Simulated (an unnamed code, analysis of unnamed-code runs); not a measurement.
## AlN (P6_3mc):C_N, thermodynamic levels from a 192-atom cell

Aim: at which Fermi levels does C_N in AlN (P6_3mc) change its charge? The model is a cell of 192 host atoms with 1 N taken out and 1 C put in.

Main program and level: unnamed code; place-levels on LDA runs: charge-transition levels and formation energies with image-charge correction and potential alignment at the atomic sites.

### Step 1. The starting structure

The cell holds 192 atoms: 96 Al, 95 N and 1 C. Its edges and angles: a = 12.355 Å, b = 12.355 Å, c = 14.830 Å, α = 90.0°, β = 90.0°, γ = 120.0°. It derives from AlN (space group P6_3mc). Nearest the centre at fractional (0.333, 0.167, 0.460): C55 at 0.00 Å, Al5 at 1.88 Å, Al65 at 1.88 Å, Al53 at 1.88 Å, Al50 at 1.89 Å, N8 at 3.05 Å, N68 at 3.05 Å, N64 at 3.05 Å.

Known beforehand: the electronic dielectric constant, (4.50, 4.50, 4.73), and the static one, (8.21, 8.21, 9.77), from a response run on this crystal (DFPT, PBEsol) at that run's own cell.

The cell's shortest repeat is 12.4 Å.

### Step 2. Charge states

A transition level is the Fermi level at which two charge states cost the same, so each charge needs its own total energy, at its own relaxed structure.

Each atom starts 0.05 Å or so off its site in a random direction: a symmetric start keeps its symmetry, and would miss off-centre moves and Jahn–Teller distortions. Forces are taken at the zone centre alone. The cell holds 1 electron more than the neutral one, with a uniform background that keeps it neutral on the whole.

The sampling was tested on the host first: at the k-points planned (1x1x1 Gamma-centred) its energy lies 0.008 eV an atom from the dense-mesh value, under the bound of 0.02 eV set for this test; that bounds the host's error, not the defect's.

One state's input; the others differ in charge, spin, start and seed, and in occupations where the table says so.

Input file qm1.relax_smeared/input.yaml:

```yaml
crystal:
  lattice:
    - [3.08877114, 0.0, 0.0]
    - [-1.54438557, 2.67495427, 0.0]
    - [0.0, 0.0, 4.94327145]
  atoms:
    - { symbol: Al, position: [0.66666667, 0.33333333, 0.49700755] }
    - { symbol: Al, position: [0.33333333, 0.66666667, 0.99700755] }
    - { symbol: "N", position: [0.33333333, 0.66666667, 0.37899245] }
    - { symbol: "N", position: [0.66666667, 0.33333333, 0.87899245] }
  supercell: [4, 4, 3]
  defects: [{ substitution: { at: 54, symbol: C } }]
total_charge: -1
basis:
  ecutwfc: 420
  xc_grid: 2
hamiltonian:
  xc: lda
kpoints:
  mp_grid: { grid: [1, 1, 1] }
scf:
  occupations: { method: fermi_dirac, width: 0.01 }
  max_iter: 60
output:
  forces: true
  charged_corrections: { epsilon: [4.5, 4.5, 4.73], static_epsilon: [8.21, 8.21, 9.77] }
relax:
  f_tol: 0.01
  max_steps: 80
  random_displacement: { amplitude: 0.05, seed: 8 }
checkpoint:
  write: "../qm1.relax_smeared.run"
  compress: false
  write_wavefunctions: true
  write_every: 100000
```

Command:

```
dft run input.yaml --threads 4 --pin off --max-ram 14131MiB --backend cpu --events-out ev --progress --plain --runs-dir out
```

The run of this state that the levels use, under LDA:

Input file qm1.point/input.yaml:

```yaml
crystal:
  checkpoint: "../qm1.relax_smeared.run"
  host: checkpoint
total_charge: -1
basis:
  ecutwfc: 420
  xc_grid: 2
hamiltonian:
  xc: lda
kpoints:
  mp_grid: { grid: [1, 1, 1] }
scf:
  occupations: { method: fermi_dirac, width: 0.01 }
  max_iter: 60
output:
  forces: true
  eigenvalues: true
  charged_corrections:
    epsilon: [4.5, 4.5, 4.73]
    static_epsilon: [8.21, 8.21, 9.77]
    defect_position: [0.333333, 0.166667, 0.459664]
  eigenstates: { localisation: true }
  populations: true
  band_densities: [{ bands: [v1, v1] }, { bands: [c1, c1] }]
  write_density: true
  write_potential: true
  volumetric_format: npy
checkpoint:
  write: "../qm1.point.run"
  compress: false
  write_wavefunctions: false
  write_every: 100000
```

Relaxations under LDA at the zone centre alone; times on 4 threads of Arm Neoverse V2, shared host:

| charge | moment (μB) | occupations | outcome | steps | largest displacement against the far atoms (Å) | time |
| --- | --- | --- | --- | --- | --- | --- |
| 0 | 1 | fermi-dirac | converged | 9 | 0.08 | 8.3 min |
| −1 | 0 | fermi-dirac | converged | 5 | 0.08 | 2.1 min |

Single points under LDA at the zone centre alone; times on 4 threads of Arm Neoverse V2, shared host:

```
charge  moment (μB)  occupations    outcome     time
     0            1  fermi-dirac  converged  2.3 min
    −1            0  fermi-dirac  converged     54 s
```

Distances (Å) from C55 to the nearest atoms after relaxation with LDA:

```csv
charge,moment (μB),1.,2.,3.,4.,5.,6.
−1,0,Al 1.87,Al 1.87,Al 1.87,Al 1.90,Al 2.94,N 3.07
0,1,Al 1.91,Al 1.93,Al 1.93,Al 1.98,Al 2.97,N 3.01
```

### Step 3. Levels against the band edges, LDA

A charged cell interacts with its images and the background, and its potential has another zero than the host's. place-levels removes the first by a point-charge model, screened by the static dielectric constant since the ions have relaxed around the charge, and the second by comparing potentials at atoms far from the defect.

The host is a run of the defect-free crystal in the same cutoffs, grids and k-points, so that basis and sampling errors cancel in part in the differences. Its band edges come from a run of the primitive cell that searches the zone for them. The host is run in a cell of 48 atoms on a matching mesh. Chemical potentials are energies per atom of N (N2 molecule) and C (diamond), run with the same functional and cutoff. Carbon is taken as diamond, which semilocal functionals can put about 0.1 eV an atom over graphite.

Input file levels.point.yaml:

```yaml
host:
  run: host.point.run
  levels_from: { run: edges.point.run }
states: [q0_M1.point.run, qm1.point.run]
geometry_from:
  q0_M1.point.run: q0_M1.relax_smeared.run
  qm1.point.run: qm1.relax_smeared.run
  host.point.run: host.relax.run
chemical_potentials:
  "N":
    energy: -373.57575
    dataset: "<sha256 of the dataset>"
  C:
    energy: -242.992617
    dataset: <sha256 of the dataset>
epsilon: [4.5, 4.5, 4.73]
static_epsilon: [8.21, 8.21, 9.77]
vertical:
  - { from: qm1.point.run, to: qm1.point_neutral.run }
```

Command:

```
dft place-levels levels.point.yaml -- --threads 4 --pin off --max-ram 14131MiB
```

Numbers of over 12 decimals in the logs are rounded to 6 here.

The program printed:

```text
[... repeated set-up lines and file paths are left out, and long positions are rounded to six places ...]
(0/-1) 0.919 eV above the valence edge, 3.494 eV under the conduction edge
formation energy of charge 0: +5.594 eV with the Fermi level at the valence edge
formation energy of charge -1: +6.513 eV with the Fermi level at the valence edge
vertical -1 to 0: no energy, since no alignment is typed
  the change from vertical[0].from (qm1.point.run) to vertical[0].to (qm1.point_neutral.run): by its potential at epsilon [4.5, 4.5, 4.73] it stands at 0.337 0.163 0.469, with an rms radius of about 3.5 Å (1.5 1.5 2.7 Å across the planes of the cell's [...]
  edges by lda of host.levels_from (edges.point.run), its mesh sampled to repeats of 29.66 Å (the valence edge -0.013 eV and the conduction edge -0.007 eV from those of the host's own run), gap 4.412 eV; the host is sampled to repeats of 12.36 Å
  the defect's cells are sampled to repeats of 12.36 Å, like sampling
  charge 0: +0.000 eV for its dipole among its images, +0.000 omitted
  charge -1: -85280.4828 eV with its correction of +0.190 eV, at epsilon [8.21, 8.21, 9.77], aligned at sites: -0.0029 eV, mean over 100 atomic sites at or beyond 6.18 Å from the defect at [0.3333, 0.1667, 0.4597], with -0.002544 for the charge's moments and [...]
  of states[0] (q0_M1.point.run): its only k-point is the zone centre, where a defect's energies can be off by tenths of an eV or more: see "From the zone centre to a mesh" in the quickstart; [...]
  of states[1] (qm1.point.run): it parts from the run at its places by a charge that spreads by about 2.7 Å along one vector (2.6 Å or more is wide), by its potential at epsilon [4.5, 4.5, 4.73], taken for that of held ions (one typed too small widens it), [...]
  of vertical[0].from (qm1.point.run): its only k-point is the zone centre, where a defect's energies can be off by tenths of an eV or more: see "From the zone centre to a mesh" in the quickstart; [...]
  vertical[0].to (qm1.point_neutral.run): levels filled in part (TS 0.012 eV): its energy is of no whole electron's
  of vertical[0].to (qm1.point_neutral.run): its only k-point is the zone centre, where a defect's energies can be off by tenths of an eV or more: see "From the zone centre to a mesh" in the quickstart
```

Run time: 0.41 s. Hardware: 4 threads of Arm Neoverse V2, shared host.

Levels between the charges placed, in eV above the valence top:

```csv
,gap (eV),(0/−1)
LDA,4.41,0.92
```

Corrections by state:

| charge | moment (μB) | image terms and alignment (eV) | band filling (eV) | ε used | over the lowest of its charge, as the program ranks them, band filling apart (eV) |
| --- | --- | --- | --- | --- | --- |
| 0 | 1.0 | 0.000 | - | - | 0.000 |
| −1 | 0.0 | 0.190 | - | principal values (8.21, 8.21, 9.77) | 0.000 |

The charged structures listed were also run neutral, and place-levels reads from each pair, by the potential or the spins, how wide the charge is by which they differ; that can be the carrier of either run.

| charge | rms radius (Å) | spread where it is widest against the cell (Å) | wide from (Å) | reading |
| --- | --- | --- | --- | --- |
| −1 | 3.5 | 2.69 | 2.57 | wide |

The neutral runs of these pairs need not share the spin of the lowest neutral state, and very wide values only mean spread over the cell.

From the program's caveats on the states, each cut to its opening words:

- charge 0 (1 μB), −1: its only k-point is the zone centre, where a defect's energies can be off by tenths of an eV or more
- charge 0 (1 μB): it set out from the moments of a save, which an earlier run chose
- charge −1: it parts from the run at its places by a charge that spreads by about 2.7 Å along one vector (2.6 Å or more is wide), by its potential at epsilon [4.5, 4.5, [...]

Chemical potentials of the elements' reference phases, run alike. Formation energy by charge state (elemental references; gap 4.41 eV):

| charge | at valence top (eV) | at conduction bottom (eV) | correction included (eV) |
| --- | --- | --- | --- |
| 0 | 5.59 | 5.59 | 0.00 |
| −1 | 6.51 | 2.10 | 0.19 |

| Fermi level (eV) | lowest formation energy (eV) |
| --- | --- |
| 0.00 | 5.59 |
| 0.40 | 5.59 |
| 0.80 | 5.59 |
| 1.20 | 5.31 |
| 1.60 | 4.91 |
| 2.00 | 4.51 |
| 2.41 | 4.10 |
| 2.81 | 3.70 |
| 3.21 | 3.30 |
| 3.61 | 2.90 |
| 4.01 | 2.50 |
| 4.41 | 2.10 |

### Step 4. Results

- gap of the host: 4.41 eV (LDA)
- level (0/minus 1): 0.92 eV above the valence top
- lowest of the charges placed, just above the valence top (0.02 eV): 0
- lowest of the charges placed, just below the conduction bottom (0.02 eV): −1
- lowest formation energy at mid-gap of the charges run, elemental references: 4.31 eV

**Reading.** Of the charges placed (−1 and 0), the lowest changes at 0.92 eV (0/−1) above the valence top, in a gap of 4.41 eV. Charges above 0 and below −1 were not placed, so these runs say nothing of levels that involve them. States placed: 0 at 1 μB; −1 at 0 μB. Other spin states or structures, where not listed, weren't placed. C is taken at its element; compounds, which aren't counted here, bound the chemical potentials and would shift these formation energies. Keep in mind: sampling at the zone centre alone can move energies of charged and open-shell states by tenths of an eV or more in cells of this size; LDA makes the gap too small and tends to spread out bound carriers; where a gas molecule sets a chemical potential or the host's formation energy, its binding is uncorrected.

[Logs are printed without paths, hosts, clocks, repeated set-up lines and the standing remarks that a program may print on its own settings, such as how far it seeks lower states.]

[Hosts, paths, dates, database ids (printed as entryN), source tags and the programs' standing remarks are cut or masked in the printed files.]

[Where a table of states has a column of steps, it counts the stored structures, which are thinned; the runs took as many ionic steps or more.]

[A defect's name tells the site on which it was built; relaxed atoms can leave that site.]

[For some hosts the program warned that the k-mesh of the response run may be too coarse for force constants and the static dielectric constant; such warnings are not shown here.]
